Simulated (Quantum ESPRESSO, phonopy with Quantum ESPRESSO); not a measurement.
# GaAs (F-43m): a volume series of phonon spectra, part 5 of 7

Aim: how the vibrations of GaAs shift with volume, and the expansion that follows.

Measurements to reproduce:
- volume expansion coefficient 16.2 1e-6/K, heat capacity C_P per formula unit 46.8 J/mol/K and bulk modulus 74.8 GPa near room temperature (given in “High-Throughput Prediction of Finite-Temperature Properties using the Quasi-Harmonic Approximation”, 2016, arXiv:1603.06924)

Quantum ESPRESSO 7.5; DFT LDA, scalar-relativistic, plane waves, GBRV ultrasoft pseudopotentials.

So far. Step 4 (Self-consistent run): On a basis chosen for the relaxed cell the pressure is -0.039 GPa, small enough for phonons. Step 5 (A displaced supercell, k-mesh 4×4×4): At this level the gap is 0.45 eV on the k-mesh of the self-consistent run, which can miss the band edges.

### 7. Phonons, k-mesh 8×8×8, supercell k mesh 4×4×4

This step: DFT LDA, scalar-relativistic, plane waves, GBRV ultrasoft pseudopotentials (phonopy with Quantum ESPRESSO 4.10.0 / 7.5).

It took 9.8 min on 4 threads of Arm Neoverse V2, shared host.

Numbers from this step:

```
point group                              : -43m
highest frequency                        : 269.9 cm⁻¹
Debye temperature from the second moment : 372 K
lowest frequency on the path             : 0 cm⁻¹
zero-point energy                        : 0.06763 eV/cell
Γ frequencies                            : 0, 0, 0, 269.8, 269.8, 269.8 cm⁻¹ (negative: imaginary)
```

Phonopy, no LO-TO term. The phonon branches at the labelled points (cm⁻¹):

| point | branch 1 | branch 2 | branch 3 | branch 4 | branch 5 | branch 6 |
| --- | --- | --- | --- | --- | --- | --- |
| Γ | 0 | 0 | 0 | 270 | 270 | 270 |
| halfway | 54 | 54 | 135 | 263 | 263 | 267 |
| X | 74 | 74 | 221 | 237 | 254 | 254 |
| halfway | 73 | 91 | 217 | 229 | 254 | 259 |
| U | 70 | 119 | 206 | 221 | 256 | 265 |
| jump to K | 70 | 119 | 206 | 221 | 256 | 265 |
| halfway | 45 | 78 | 137 | 259 | 265 | 266 |
| Γ | 0 | 0 | 0 | 270 | 270 | 270 |
| halfway | 41 | 41 | 125 | 265 | 266 | 266 |
| L | 59 | 59 | 206 | 237 | 262 | 262 |
| halfway | 68 | 106 | 197 | 228 | 260 | 266 |
| W | 94 | 114 | 210 | 210 | 258 | 264 |
| halfway | 84 | 94 | 215 | 223 | 256 | 260 |
| X | 74 | 74 | 221 | 237 | 254 | 254 |

The phonon branches as a text plot (rows in cm⁻¹):

```
    264 |*********     ***************************************
    253 |         **********  **               *        *********
    242 |          ***                          ****
    231 |             ***   **                      ***       ***
    219 |            *******                           ***  *****
    208 |          **    **                      ****    ****
    197 |                  *                    *    ****
    186 |         *
    174 |                   **                 *
    163 |       **            **
    152 |                                    **
    141 |                       *
    129 |     **           *                *
    118 |                ** **                         *****
    107 |    *                   **                   *     *
     96 |              **     **           *         *   *****
     84 |             *                                 *    ***
     73 |  **     *********     *  **               * **       **
     62 |       **         ***           **     ******
     51 |     **              ** **          ***
     39 | *  *                  ******      *
     28 |  **                      **   *  *
     17 | *                          *   **
      6 |*                            ***
         Γ           X  U|K            Γ         L        W     X
```

Harmonic. Thermo, by row:

| T (K) | F_vib (meV/atom) | S (J/mol-atom/K) | C_V (J/mol-atom/K) |
| --- | --- | --- | --- |
| 0 | 33.82 | 0 | 0 |
| 50 | 33.07 | 4.251 | 6.963 |
| 100 | 29 | 11.52 | 14.52 |
| 150 | 21.22 | 18.35 | 18.96 |
| 200 | 10.16 | 24.15 | 21.21 |
| 250 | -3.65 | 29.02 | 22.43 |
| 300 | -19.8 | 33.18 | 23.15 |
| 350 | -37.95 | 36.79 | 23.6 |
| 400 | -57.85 | 39.96 | 23.9 |
| 450 | -79.3 | 42.79 | 24.11 |
| 500 | -102.1 | 45.34 | 24.27 |
| 550 | -126.2 | 47.65 | 24.38 |
| 600 | -151.5 | 49.78 | 24.47 |
| 650 | -177.8 | 51.74 | 24.54 |
| 700 | -205.1 | 53.56 | 24.59 |
| 750 | -233.3 | 55.26 | 24.64 |
| 800 | -262.4 | 56.85 | 24.67 |
| 850 | -292.2 | 58.35 | 24.7 |
| 900 | -322.8 | 59.76 | 24.73 |
| 950 | -354.1 | 61.1 | 24.75 |
| 1000 | -386.1 | 62.37 | 24.77 |

The modes has structure finer than the step of the table below, so its rows give means over 10 cm⁻¹, whole bins alone (the curve runs from -10 to 288 cm⁻¹). Peaks (cm⁻¹: height): As 68.7: 0.0201, 263.6: 0.105; Ga 70.6: 0.0226, 263.6: 0.106.

Phonopy on the run's constants, 17x17x17 mesh, Gaussian sigma 2.1 cm⁻¹. Modes against wavenumber; means over each step; values in 1/cm⁻¹/cell:

| wavenumber (cm⁻¹) | As | Ga |
| --- | --- | --- |
| 0 | 3.3e-5 | 3.1e-5 |
| 10 | 3.1e-4 | 2.9e-4 |
| 20 | 0.00113 | 0.00106 |
| 30 | 0.00267 | 0.00256 |
| 40 | 0.00483 | 0.00475 |
| 50 | 0.00938 | 0.00951 |
| 60 | 0.0187 | 0.0199 |
| 70 | 0.0192 | 0.0217 |
| 80 | 0.0123 | 0.0142 |
| 90 | 0.00860 | 0.00963 |
| 100 | 0.00802 | 0.00846 |
| 110 | 0.00849 | 0.00871 |
| 120 | 0.00740 | 0.00741 |
| 130 | 0.00208 | 0.00195 |
| 140 | 0.00206 | 0.00186 |
| 150 | 0.00278 | 0.00253 |
| 160 | 0.00348 | 0.00316 |
| 170 | 0.00462 | 0.00421 |
| 180 | 0.00642 | 0.00590 |
| 190 | 0.0104 | 0.00975 |
| 200 | 0.0114 | 0.00997 |
| 210 | 0.00504 | 0.00260 |
| 220 | 0.00675 | 0.00652 |
| 230 | 0.0107 | 0.0122 |
| 240 | 0.0101 | 0.0112 |
| 250 | 0.0131 | 0.0128 |
| 260 | 0.0749 | 0.0711 |
| 270 | 0.0351 | 0.0363 |
| 280 | 2.0e-5 | 2.2e-5 |

No LO-TO term. Modes at Γ, with each element's share of the kinetic energy:

| mode | frequency (cm⁻¹) | symmetry | Ga % | As % |
| --- | --- | --- | --- | --- |
| 1 | 0.0 | T2 | 48 | 52 |
| 2 | 0.0 | T2 | 48 | 52 |
| 3 | 0.0 | T2 | 48 | 52 |
| 4 | 269.8 | T2 | 52 | 48 |
| 5 | 269.8 | T2 | 52 | 48 |
| 6 | 269.8 | T2 | 52 | 48 |

Displacements in mode 5 (269.8 cm⁻¹), the largest set to 1:
```
Ga1  0.00  0.13  1.00
As2  0.00 -0.12 -0.93
```

No mode is imaginary beyond numerical noise along the path.

The time given is that of the 2 pw.x runs on displaced cells behind this step.

### 8. Ground state at this cell, V/V0 1.015

A tight ground state at this cell gives the energy of this member; its pressure is the stress at this cutoff, which can carry an offset from the finite basis.

This step: DFT LDA, scalar-relativistic, plane waves, GBRV ultrasoft pseudopotentials (Quantum ESPRESSO 7.5).

System of this step: GaAs. The structure is cubic, space group F-43m (No. 216). The conventional cell has a = 5.640 Å, b = 5.640 Å, c = 5.640 Å, α = 90.00°, β = 90.00°, γ = 90.00°. Nearest to Ga lie 4 As at 2.44 Å. Nearest to As lie 4 Ga at 2.44 Å. Farther neighbours are not listed.

Input file scf.in:

```
&CONTROL
  calculation = 'scf'
  prefix      = 'x'
  outdir      = './tmp'
  pseudo_dir  = './pseudo'
  tprnfor     = .true.
  tstress     = .true.
/
&SYSTEM
  ibrav       = 0
  nat         = 2
  ntyp        = 2
  ecutwfc     = 34.0
  ecutrho     = 204.0
  occupations = 'smearing'
  smearing    = 'gaussian'
  degauss     = 0.002
/
&ELECTRONS
  conv_thr         = 1.0d-12
  mixing_beta      = 0.7
  electron_maxstep = 100
/
ATOMIC_SPECIES
 Ga     69.7230  Ga.upf
 As     74.9216  As.upf
CELL_PARAMETERS angstrom
     0.000000000    2.820040704    2.820040704
     2.820040704    0.000000000    2.820040704
     2.820040704    2.820040704    0.000000000
ATOMIC_POSITIONS crystal
 Ga     0.000000000   0.000000000   0.000000000
 As     0.250000000   0.250000000   0.250000000
K_POINTS automatic
 12 12 12 0 0 0
```

Command:

```sh
$ OMP_NUM_THREADS=1 mpirun -n 4 pw.x -nk 4 -in scf.in > scf.out
```

The program printed:

```text
[banner, memory and clock lines left out]
Program PWSCF v.7.5

     Message from routine setup:
     using ibrav=0 with symmetry is DISCOURAGED, use correct ibrav instead

     G-vector sticks info

     bravais-lattice index     =            0
     lattice parameter (alat)  =       7.5365  a.u.
     unit-cell volume          =     302.6863 (a.u.)^3
     number of atoms/cell      =            2
     number of atomic types    =            2
[...]
Total force =     0.000000     Total SCF correction =     0.000000

     Computing stress (Cartesian axis) and pressure

          total   stress  (Ry/bohr**3)                   (kbar)     P=      -11.08
  -0.00007529  -0.00000000  -0.00000000          -11.08       -0.00       -0.00
  -0.00000000  -0.00007529  -0.00000000           -0.00      -11.08       -0.00
  -0.00000000  -0.00000000  -0.00007529           -0.00       -0.00      -11.08

     XML data file, charge density, pseudopotentials, collected wavefunctions
[key lines of the parts left out:]
!    total energy              =    -454.82342218 Ry
the Fermi energy is     7.2526 ev
convergence has been achieved in  17 iterations
```

The job ended after 9.1 s (4 MPI ranks; 36 s of CPU time).

At this level the gap is 0.34 eV on the k-mesh of the self-consistent run, which can miss the band edges.

### 9. Forces on a displaced cell, k-mesh 4×4×4 (run 2)

One atom (for the harmonic constants) or a pair of atoms (for the cubic ones) is moved by a few hundredths of an ångström; the forces on all atoms give a column of force constants. The threshold is tight because the forces are small.

System of this step: GaAs. It takes space group Cm (No. 8, monoclinic). The conventional cell has a = 13.815 Å, b = 7.976 Å, c = 7.976 Å, α = 90.00°, β = 125.26°, γ = 90.00°. Nearest to Ga lie 4 As at 2.43 to 2.46 Å. Nearest to Ga lie 4 As at 2.44 Å. Ga has 4 As at 2.44 Å nearest. Nearest to Ga lie 4 As at 2.44 Å. Farther neighbours are not listed.

Input file disp-00001.in:

```
&CONTROL
  calculation = 'scf'
  prefix      = 'x'
  outdir      = './tmp'
  pseudo_dir  = './pseudo'
  tprnfor     = .true.
  disk_io     = 'none'
/
&SYSTEM
  ibrav       = 0
  nat         = 16
  ntyp        = 2
  ecutwfc     = 34.0
  ecutrho     = 204.0
  occupations = 'smearing'
  smearing    = 'gaussian'
  degauss     = 0.002
/
&ELECTRONS
  conv_thr         = 1.0d-11
  mixing_beta      = 0.7
  electron_maxstep = 100
/
ATOMIC_SPECIES
 Ga     69.7230  Ga.upf
 As     74.9216  As.upf
CELL_PARAMETERS angstrom
     0.000000000    5.640081408    5.640081408
     5.640081408    0.000000000    5.640081408
     5.640081408    5.640081408    0.000000000
ATOMIC_POSITIONS crystal
 Ga     0.002507435   0.000000000   0.000000000
 Ga     0.500000000   0.000000000   0.000000000
 Ga     0.000000000   0.500000000   0.000000000
 Ga     0.500000000   0.500000000   0.000000000
 Ga     0.000000000   0.000000000   0.500000000
 Ga     0.500000000   0.000000000   0.500000000
 Ga     0.000000000   0.500000000   0.500000000
 Ga     0.500000000   0.500000000   0.500000000
 As     0.125000000   0.125000000   0.125000000
 As     0.625000000   0.125000000   0.125000000
 As     0.125000000   0.625000000   0.125000000
 As     0.625000000   0.625000000   0.125000000
 As     0.125000000   0.125000000   0.625000000
 As     0.625000000   0.125000000   0.625000000
 As     0.125000000   0.625000000   0.625000000
 As     0.625000000   0.625000000   0.625000000
K_POINTS automatic
 4 4 4 0 0 0
```

Command:

```sh
$ OMP_NUM_THREADS=1 mpirun -n 2 pw.x -nk 2 -in disp-00001.in > disp-00001.out
```

The program printed:

```text
[banner, memory and clock lines left out]
Program PWSCF v.7.5

     Message from routine setup:
     using ibrav=0 with symmetry is DISCOURAGED, use correct ibrav instead

     G-vector sticks info

     bravais-lattice index     =            0
     lattice parameter (alat)  =      15.0730  a.u.
     unit-cell volume          =    2421.4902 (a.u.)^3
     number of atoms/cell      =           16
     number of atomic types    =            2
[...]
atom    2 type  1   force =     0.00000591    0.00064095    0.00064095
     atom    3 type  1   force =     0.00032437   -0.00054503    0.00031674
[...]
atom   15 type  2   force =    -0.00010507    0.00000419    0.00000419
     atom   16 type  2   force =     0.00010420    0.00000473    0.00000473

     Total force =     0.009455     Total SCF correction =     0.000001
     Message from routine punch:
     Nothing written, as per user request (disk_io='none')
[key lines of the parts left out:]
!    total energy              =   -3638.58401670 Ry
the Fermi energy is     7.2159 ev
convergence has been achieved in  17 iterations
```

Wall time 9.6 min (2 MPI ranks); 19 min of CPU time.

### 10. Lattice dynamics at this volume, k-mesh 8×8×8, supercell k mesh 4×4×4

This step: DFT LDA, scalar-relativistic, plane waves, GBRV ultrasoft pseudopotentials (phonopy with Quantum ESPRESSO 4.10.0 / 7.5).

Elapsed: 9.7 min, on 4 threads; 39 min of CPU time.

Phonopy, no LO-TO term. The phonon branches at the labelled points (cm⁻¹):

| point | branch 1 | branch 2 | branch 3 | branch 4 | branch 5 | branch 6 |
| --- | --- | --- | --- | --- | --- | --- |
| Γ | 0 | 0 | 0 | 265 | 265 | 265 |
| halfway | 54 | 54 | 132 | 257 | 257 | 262 |
| X | 76 | 76 | 217 | 233 | 248 | 248 |
| halfway | 75 | 92 | 213 | 225 | 248 | 253 |
| U | 71 | 119 | 202 | 216 | 250 | 258 |
| jump to K | 71 | 119 | 202 | 216 | 250 | 258 |
| halfway | 45 | 78 | 135 | 254 | 260 | 260 |
| Γ | 0 | 0 | 0 | 265 | 265 | 265 |
| halfway | 41 | 41 | 123 | 260 | 261 | 261 |
| L | 59 | 59 | 204 | 231 | 257 | 257 |
| halfway | 69 | 106 | 195 | 223 | 254 | 259 |
| W | 95 | 115 | 206 | 206 | 252 | 258 |
| halfway | 85 | 95 | 211 | 219 | 250 | 254 |
| X | 76 | 76 | 217 | 233 | 248 | 248 |

The phonon branches as a text plot (rows in cm⁻¹):

```
    259 |*********      **************************************
    248 |       ************  **               *      ***********
    237 |          ***                          *
    226 |             ***   **                   ******       ***
    215 |            *******                           ***  *****
    204 |          **    **                      ****    ****
    193 |                  *                    *    ****
    182 |         *
    171 |                   **                 *
    160 |       **            **
    149 |                                    **
    138 |     **                *
    127 |                  *                *
    116 |                ** **                         *****
    105 |    *          *     ** **                   *     *
     94 |              *                   *         *   *****
     83 |             *         *                       *    ****
     72 |  **     **********       **               * **        *
     61 |       **          **   **      **     ******
     50 |     **              ***            ***
     39 | *  *                   *****      *
     28 |  **                      **   *  *
     17 | *                          *  ***
      6 |*                            **
         Γ           X  U|K            Γ         L        W     X
```

No mode is imaginary beyond numerical noise along the path. The highest zone-centre mode (no LO–TO term) moved by -1.9 % for a volume change of +1.5 %.

The time given is that of the 2 pw.x runs on displaced cells behind this step.

### 11. Ground state at this cell, V/V0 0.985

A tight ground state at this cell gives the energy of this member; its pressure is the stress at this cutoff, which can carry an offset from the finite basis.

This step: DFT LDA, scalar-relativistic, plane waves, GBRV ultrasoft pseudopotentials (Quantum ESPRESSO 7.5).

System of this step: GaAs. It takes space group F-43m (No. 216, cubic). Conventional cell: a = 5.584 Å, b = 5.584 Å, c = 5.584 Å, α = 90.00°, β = 90.00°, γ = 90.00°. Ga has 4 As at 2.42 Å nearest. Nearest to As lie 4 Ga at 2.42 Å. Farther neighbours are not listed.

scf.in: that of step 8 with these lines changed.

```diff
@@ -27,5 +27,5 @@
 CELL_PARAMETERS angstrom
-     0.000000000    2.820040704    2.820040704
-     2.820040704    0.000000000    2.820040704
-     2.820040704    2.820040704    0.000000000
+     0.000000000    2.791978736    2.791978736
+     2.791978736    0.000000000    2.791978736
+     2.791978736    2.791978736    0.000000000
 ATOMIC_POSITIONS crystal
```

Command:

```sh
$ OMP_NUM_THREADS=1 mpirun -n 4 pw.x -nk 4 -in scf.in > scf.out
```

The program printed:

```text
[banner, memory and clock lines left out]
Program PWSCF v.7.5

     Message from routine setup:
     using ibrav=0 with symmetry is DISCOURAGED, use correct ibrav instead

     G-vector sticks info

     bravais-lattice index     =            0
     lattice parameter (alat)  =       7.4615  a.u.
     unit-cell volume          =     293.7399 (a.u.)^3
     number of atoms/cell      =            2
     number of atomic types    =            2
[...]
Total force =     0.000000     Total SCF correction =     0.000000

     Computing stress (Cartesian axis) and pressure

          total   stress  (Ry/bohr**3)                   (kbar)     P=       11.23
   0.00007635   0.00000000  -0.00000000           11.23        0.00       -0.00
   0.00000000   0.00007635   0.00000000            0.00       11.23        0.00
  -0.00000000   0.00000000   0.00007635           -0.00        0.00       11.23

     XML data file, charge density, pseudopotentials, collected wavefunctions
[key lines of the parts left out:]
!    total energy              =    -454.82336904 Ry
the Fermi energy is     7.8596 ev
convergence has been achieved in  14 iterations
```

Elapsed: 8 s, on 4 MPI ranks.

The run ends at a pressure of 1.12 GPa.

### 12. Forces on a displaced cell, k-mesh 4×4×4 (run 3)

One atom (for the harmonic constants) or a pair of atoms (for the cubic ones) is moved by a few hundredths of an ångström; the forces on all atoms give a column of force constants. The threshold is tight because the forces are small.

System of this step: GaAs. Symmetry: Cm, No. 8, monoclinic system. The conventional cell has a = 13.678 Å, b = 7.897 Å, c = 7.897 Å, α = 90.00°, β = 125.26°, γ = 90.00°. Nearest to Ga lie 4 As at 2.40 to 2.43 Å. Nearest to Ga lie 4 As at 2.42 Å. Ga has 4 As at 2.42 Å nearest. Nearest to Ga lie 4 As at 2.42 Å. Farther neighbours are not listed.

disp-00001.in: that of step 9 with these lines changed.

```diff
@@ -27,7 +27,7 @@
 CELL_PARAMETERS angstrom
-     0.000000000    5.640081408    5.640081408
-     5.640081408    0.000000000    5.640081408
-     5.640081408    5.640081408    0.000000000
+     0.000000000    5.583957472    5.583957472
+     5.583957472    0.000000000    5.583957472
+     5.583957472    5.583957472    0.000000000
 ATOMIC_POSITIONS crystal
- Ga     0.002507435   0.000000000   0.000000000
+ Ga     0.002532637   0.000000000   0.000000000
  Ga     0.500000000   0.000000000   0.000000000
```

Command:

```sh
$ OMP_NUM_THREADS=1 mpirun -n 2 pw.x -nk 2 -in disp-00001.in > disp-00001.out
```

The program printed:

```text
[banner, memory and clock lines left out]
Program PWSCF v.7.5

     Message from routine setup:
     using ibrav=0 with symmetry is DISCOURAGED, use correct ibrav instead

     G-vector sticks info

     bravais-lattice index     =            0
     lattice parameter (alat)  =      14.9230  a.u.
     unit-cell volume          =    2349.9191 (a.u.)^3
     number of atoms/cell      =           16
     number of atomic types    =            2
[...]
atom    2 type  1   force =     0.00000712    0.00066166    0.00066166
     atom    3 type  1   force =     0.00033232   -0.00054461    0.00032913
[...]
atom   15 type  2   force =    -0.00010641    0.00000321    0.00000321
     atom   16 type  2   force =     0.00010543    0.00000395    0.00000395

     Total force =     0.010289     Total SCF correction =     0.000013
     Message from routine punch:
     Nothing written, as per user request (disk_io='none')
[key lines of the parts left out:]
!    total energy              =   -3638.58373810 Ry
the Fermi energy is     7.8465 ev
convergence has been achieved in  16 iterations
```

Elapsed: 9.1 min, on 2 MPI ranks; 18 min of CPU time.

### 13. Lattice dynamics at this volume, k-mesh 8×8×8, supercell k mesh 4×4×4 (run 2)

This step: DFT LDA, scalar-relativistic, plane waves, GBRV ultrasoft pseudopotentials (phonopy with Quantum ESPRESSO 4.10.0 / 7.5).

The job ended after 9.5 min (4 threads; 37 min of CPU time).

No mode is imaginary beyond numerical noise along the path. The highest zone-centre mode (no LO–TO term) moved by +1.8 % for a volume change of -1.5 %.

The time given is that of the 2 pw.x runs on displaced cells behind this step.

(Part 5 of 7 ends here.)

[Logs are printed without paths, hosts, clocks, repeated set-up lines and the standing remarks that a program may print on its own settings, such as how far it seeks lower states.]

[Hosts, paths, dates, database ids (printed as entryN), source tags and the programs' standing remarks are cut or masked in the printed files.]

[A step with changed settings may run another functional than the one named; its input shows which.]

[Of the runs on displaced cells, only some may be shown.]
